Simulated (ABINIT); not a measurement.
An input for ABINIT 10.8.3.22 (patched build) (LiHF2 (C2/m)):

```
acell 3*1.0 Angstrom
rprim 
  2.547496000000 -1.534899000000 0.000000000000
  2.547496000000 1.534899000000 0.000000000000
  -2.526944000000 -0.000000000000 4.201520000000
ntypat 3
znucl 3 1 9
natom 4
typat 1 2 3 3
xred 
  0.000000000000 0.000000000000 0.000000000000
  0.000000000000 0.000000000000 0.500000000000
  0.209803000000 0.209803000000 0.750702000000
  0.790197000000 0.790197000000 0.249298000000
pp_dirpath "pseudos"
pseudos "Li.upf, H.upf, F.upf"
ecut 36
ngkpt 4 4 2
nshiftk 1
shiftk 0 0 0
kptopt 1
chksymbreak 0
istwfk *1
occopt 1
irdwfk 1
optdriver 3
nband 33
ecuteps 4.5
inclvkb 2
awtr 1
symchi 1
gwcalctyp 1
nfreqre 0
nfreqim 16
indata_prefix "in"
outdata_prefix "out"
tmpdata_prefix "tmp"
```

```sh
abinit run.abi > log
```

Q: How long will it take on 1 MPI rank of Arm Neoverse V2, shared host, and how much memory?

It took 20 s; on shared hardware allow 10 s to 40 s. Peak host memory was 0.18 GiB.

[Paths, hosts, dates, memory and timing lines, banners, echoed tables and standing remarks are left out of the program output.]

[Logs are printed without paths, hosts, clocks, repeated set-up lines and the standing remarks that a program may print on its own settings, such as how far it seeks lower states.]

[Runs of the session that timed out or met a known fault of the program may be left out.]

[Hosts, paths, dates, database ids (printed as entryN), source tags and the programs' standing remarks are cut or masked in the printed files.]

[G0W0 gaps are taken among the corrected bands and points alone; a level outside them can change the order at an edge.]

[Where the unnamed code stands beside ABINIT at settings called matched, ABINIT's density can come from a denser mesh and the files from another edition; pairs whose starting gaps differed by over 0.03 eV were left out, so agreement reads better than it is.]
